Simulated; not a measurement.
# SnSeS (model structure) sheet: optical absorption

A sheet has no bulk dielectric constant, so the results for SnSeS (model structure) are given per area. The structure is a model built here, which may or may not match a known phase.

Program: an electronic-structure code. Level of theory: DFT, PBE, plane-wave PAW, default files, scalar-relativistic, independent-particle optical response without local fields. Results are calculated unless marked as measured.

Report form: the programs' logs are mostly left out.

## 1. Set-up

The cell holds 3 atoms: 1 Sn, 1 Se and 1 S. Cell: a = 3.317 Å, b = 3.317 Å, c = 29.354 Å, α = 90.0°, β = 90.0°, γ = 120.0°. All Ti replaced by Sn in a single layer of TiSeS. Vacuum lies along c. The height across the vacuum is the one that the program set for its solve, not the one typed.

## 2. Relaxation

The structure was built or cut out here, so it is relaxed before any spectrum is computed.

This step: DFT, PBE, plane-wave PAW, default files, scalar-relativistic, relaxation.

Contents of input.yaml:

```yaml
crystal:
  lattice:
    - [3.31702573, 0.0, 0.0]
    - [-1.65851287, 2.87262855, 0.0]
    - [0.0, 0.0, 18.92030911]
  atoms:
    - { symbol: Sn, position: [0.0, 0.0, 0.49346447] }
    - { symbol: Se, position: [0.66666667, 0.33333333, 0.57338539] }
    - { symbol: S, position: [0.33333333, 0.66666667, 0.42661461] }
  periodic: [true, true, false]
kpoints:
  mp_grid: { grid: [9, 9, 1] }
scf:
  occupations: { method: fermi_dirac, width: 0.05 }
hamiltonian:
  xc: pbe
  pseudopotentials: { kind: paw }
output:
  forces: true
  stress: true
relax:
  f_tol: 0.02
  max_steps: 50
  cell: {}
```

Run with:

```
dft run input.yaml --threads 4 --pin off --max-ram 8192MiB --backend cpu --events-out ev --progress --plain --runs-dir out
```

Wall time 6.7 s (4 threads of AMD EPYC 9R45, shared host); peak memory 0.71 GiB; 24 s of CPU time.

With the open boundary the program solves in a cell lengthened to 29.4 Å along the normal; volumes below are of that cell.

Step by step:

```tsv
step	energy less that of the first step (eV)	largest force component (eV/Å)	volume (Å³)
1	0.0000	6.3895	279.70
2	-1.8487	1.8457	290.80
3	-2.5913	0.8109	319.72
4	-2.8839	0.2104	348.85
5	-2.9122	0.0416	360.33
6	-2.9131	0.0069	363.08
7*	-2.9244	0.0132	363.08
8	-2.9245	0.0056	364.11
9*	-2.9246	0.0056	364.11
```

Relaxation steps marked * repeat the geometry before them on a plane-wave basis chosen anew for their cell, so energy and pressure can jump there.

The run keeps the 6 symmetry operations that it works with, so distortions that break them were not tested.

```tsv
cell as run	before	after	change
a (Å)	3.317	3.785	+14.1 %
b (Å)	3.317	3.785	+14.1 %
```

The atoms that moved most (Å, along periodic axes as changes of fractional coordinates times the final cell, across vacuum about the mean position):

```tsv
atom	dx	dy	dz	length
S3	0.000	0.000	-0.163	0.163
Se2	0.000	0.000	0.133	0.133
Sn1	0.000	0.000	0.030	0.030
```

The relaxed structure:

```cif
data_structure
_symmetry_space_group_name_H-M 'P 1'
_symmetry_Int_Tables_number 1
_cell_length_a 3.7846
_cell_length_b 3.7846
_cell_length_c 29.3539
_cell_angle_alpha 90.000
_cell_angle_beta 90.000
_cell_angle_gamma 120.000
_cell_volume 364.11
loop_
_atom_site_label
_atom_site_type_symbol
_atom_site_fract_x
_atom_site_fract_y
_atom_site_fract_z
_atom_site_occupancy
Sn1 Sn 0.00000 0.00000 0.31909 1
Se2 Se 0.66667 0.33333 0.37411 1
S3 S 0.33333 0.66667 0.26942 1
```

The relaxation ends with a largest force component of 0.0056 eV/Å.

## 3. Ground state and bands

The self-consistent density comes first; it also tells whether there is a gap, which decides the occupations and the need for a Drude term.

This step: DFT, PBE, plane-wave PAW, default files, scalar-relativistic, ground state.

Contents of input.yaml:

```yaml
crystal:
  lattice:
    - [3.7845963281, 3.3e-09, 0.0]
    - [-1.8922981669, 3.2775565616, 0.0]
    - [0.0, 0.0, 29.3538970518]
  atoms:
    - { symbol: Sn, position: [0.0, 0.0, 0.3190944388] }
    - { symbol: Se, position: [0.6666666667, 0.3333333333, 0.3741133772] }
    - { symbol: S, position: [0.3333333333, 0.6666666667, 0.26941767] }
  periodic: [true, true, false]
kpoints:
  mp_grid: { grid: [8, 8, 1] }
  band_path:
    path:
      - [0.0, 0.0, 0.0]
      - [0.5, 0.0, 0.0]
      - [0.33333333, 0.33333333, 0.0]
      - [0.0, 0.0, 0.0]
    npoints: 20
scf:
  occupations: { method: fermi_dirac, width: 0.05 }
  n_extra_bands: 7
hamiltonian:
  xc: pbe
  pseudopotentials: { kind: paw }
output:
  forces: true
  stress: true
  populations: true
  write_bands: true
```

Run time: 2.5 s. Hardware: 4 threads; peak memory 0.84 GiB.

Read-outs, printed or worked out from the files:

```
free energy                  : -12396.3900 eV
Fermi energy                 : -5.745 eV
gap by band count            : 0.9669 eV
electrons                    : 36
symmetry operations          : 6
gap on the path              : 0.9669 eV
least direct gap on the path : 1.366 eV
```

There is a gap, 0.97 eV on the path, so no carriers' term is needed.

Electronic bands along the path, in eV, zero at the Fermi level; v1 is the highest filled band, c1 the lowest empty one:

```tsv
point	v4	v3	v2	v1	c1	c2	c3	c4
Γ	-1.40	-1.40	-0.50	-0.50	1.16	2.78	4.30	4.30
halfway	-2.37	-2.27	-1.33	-0.67	1.47	3.75	5.15	5.22
M	-2.88	-2.74	-1.22	-0.90	0.47	3.75	5.20	5.42
halfway	-3.65	-3.00	-1.40	-1.18	1.21	4.75	5.04	5.47
K	-4.04	-3.75	-1.42	-1.28	1.52	4.97	5.09	6.22
halfway	-3.32	-2.01	-1.46	-1.00	1.76	4.42	4.71	5.31
Γ	-1.40	-1.40	-0.50	-0.50	1.16	2.78	4.30	4.30
```

## 4. Spectrum

With the density converged, the vertical transitions are summed over the zone.

This step: DFT, PBE, plane-wave PAW, default files, scalar-relativistic, independent-particle optical response without local fields.

input.yaml, the sections that differ from step 3:

```yaml
kpoints:
  mp_grid: { grid: [8, 8, 1] }
scf:
  occupations: { method: fixed }
output:
  optics:
    e_range: [0, 20]
    de: 0.05
    sigma: 0.05
    nscf_kmesh: { grid: [15, 15, 1] }
    bands: { spectra_wanted_up_to: 20 }
# crystal, hamiltonian: as in step 3
```

It took 29 s on 4 threads; peak memory 1.6 GiB.

This step gave:

```
static polarisability along x                         : 4.532 Å
onset (0.5 % absorbance, or the direct gap if higher) : 1.393 eV
strongest absorbance peak                             : 4.677 eV
peak absorbance                                       : 27.86 %
least direct gap on the mesh                          : 1.382 eV
bands summed                                          : 114
spectra valid up to                                   : 27.02 eV
program's estimate of the k-sum error in Im epsilon   : 0.07 %
electrons in the f-sum                                : 20.02
```

The absorbance of the free sheet, E ∥ x or y has structure finer than the step of the table below, so its rows give means over 1 eV, whole bins alone (the curve runs from 0 to 20 eV). Peaks (eV: height): 3.6: 23.2, 4.7: 27.3, 6.0: 17.6, 6.4: 19.9, 6.7: 18.2, 8.6: 15.5.

Table of absorbance of the free sheet, E ∥ x or y by photon energy; means over each step:

photon energy (eV), absorbance of the free sheet, E ∥ x or y (%) and a bar:
```
        1        0.1 
        2        1.8 ###
        3        6.4 ###########
        4       14.9 ##########################
        5       16.9 ##############################
        6       14.6 ##########################
        7        9.1 ################
        8        6.5 ###########
        9       10.5 ###################
       10        6.0 ###########
       11        4.9 #########
       12        4.7 ########
       13        3.8 #######
       14        3.0 #####
       15        2.5 ####
       16        1.7 ###
       17        1.7 ###
       18        1.4 ##
       19        1.2 ##
```

The Im polarisability per area, E ∥ x or y has structure finer than the step of the table below, so its rows give means over 0.5 eV, whole bins alone (the curve runs from 0 to 20 eV). Peaks (eV: height): 3.65: 13.4, 4.65: 13.1, 6.00: 5.64, 6.40: 6.20, 6.65: 5.33, 8.60: 3.37.

The Im polarisability per area, E ∥ x or y by photon energy; means over each step:

```tsv
photon energy (eV)	Im polarisability per area, E ∥ x or y (Å)
1.0	1.9e-5
1.5	0.746
2.0	1.63
2.5	2.14
3.0	2.49
3.5	8.91
4.0	6.09
4.5	7.36
5.0	6.25
5.5	4.40
6.0	4.66
6.5	4.60
7.0	1.85
7.5	1.23
8.0	1.29
8.5	2.43
9.0	2.04
9.5	1.27
10.0	1.05
10.5	0.737
11.0	0.754
11.5	0.742
12.0	0.619
12.5	0.595
13.0	0.461
13.5	0.429
14.0	0.333
14.5	0.288
15.0	0.260
15.5	0.226
16.0	0.168
16.5	0.152
17.0	0.160
17.5	0.150
18.0	0.134
18.5	0.111
19.0	0.0957
19.5	0.0848
```

Table of Re polarisability per area, E ∥ x or y by photon energy:

```tsv
photon energy (eV)	Re polarisability per area, E ∥ x or y (Å)
0	4.53
1	4.99
2	5.39
3	6.43
4	2.08
5	-1.78
6	-0.853
7	-2.68
8	-0.800
9	-1.99
10	-1.54
11	-0.986
12	-1.04
13	-0.879
14	-0.784
15	-0.678
16	-0.586
17	-0.481
18	-0.422
19	-0.387
20	-0.314
```

## 5. Static response with local fields

A static field by perturbation theory: the induced potential is included, and the Born charges come with it.

This step: DFT, PBE, plane-wave PAW, default files, scalar-relativistic, static field response by perturbation theory with local fields.

Changes to input.yaml since step 4:

```diff
@@ -17,8 +17,2 @@
   pseudopotentials: { kind: paw }
-output:
-  optics:
-    e_range: [0, 20]
-    de: 0.05
-    sigma: 0.05
-    nscf_kmesh: { grid: [15, 15, 1] }
-    bands: { spectra_wanted_up_to: 20 }
+dielectric: {}
```

The job ended after 18 s (4 threads; peak memory 1.4 GiB).

Numbers from this step:

```
static polarisability along x : 4.229 Å
```

Polarisability per area with local fields (Å):

```
4.23 0.00 0.00
0.00 4.23 0.00
0.00 0.00 0.40
```

Diagonal elements. Born, by row:

```tsv
atom	Z*xx (e)	Z*yy (e)	Z*zz (e)
Sn1	4.936	4.936	0.321
Se2	-2.497	-2.497	-0.143
S3	-2.439	-2.439	-0.178
```

The principal values of the polarisability per area with local fields are 0.40, 4.23 and 4.23 Å.

## 6. Summary of results

```yaml
gap_on_the_path: 0.967 eV
least_direct_gap_on_the_path: 1.37 eV
static_polarisability_along_x: 4.53 Å
onset_0p5_absorbance_or_the_direct_gap_if_higher: 1.39 eV
strongest_absorbance_peak: 4.68 eV
peak_absorbance: 27.9 %
static_polarisability_along_x_static_response_with_local_fields: 4.23 Å
```

At this level (PBE, independent particles) the SnSeS sheet has a static in-plane polarisability of 4.53 Å (4.23 Å with local fields) and absorbs 2.1 % of green light at normal incidence. The gap is indirect (0.97 eV), so absorption without phonons can begin only at the direct gap of 1.37 eV. In the base run the highest peak of the absorbance is 27.9 % of normally incident light, at 4.68 eV (E ∥ x, up to 20 eV). With local fields and the functional's kernel the static response is 4.23 against 4.53 for independent particles (-7 %). In the base spectrum excitons and phonon-assisted transitions are missing, and so are local fields; PBE gaps are as a rule too small, which pulls the onset down and the polarisability up. In the base run ε includes the program's bounded estimate of what the bands above those summed add. Spin-orbit coupling is left out although heavy atoms are present. In the base run the cell is 29.4 Å high, and the in-plane polarisability is (ε − 1) times that height over 4π; a run in another cell uses its own height.

[Logs are printed without paths, hosts, clocks, repeated set-up lines and the standing remarks that a program may print on its own settings, such as how far it seeks lower states.]

[Hosts, paths, dates, database ids (printed as entryN), source tags and the programs' standing remarks are cut or masked in the printed files.]
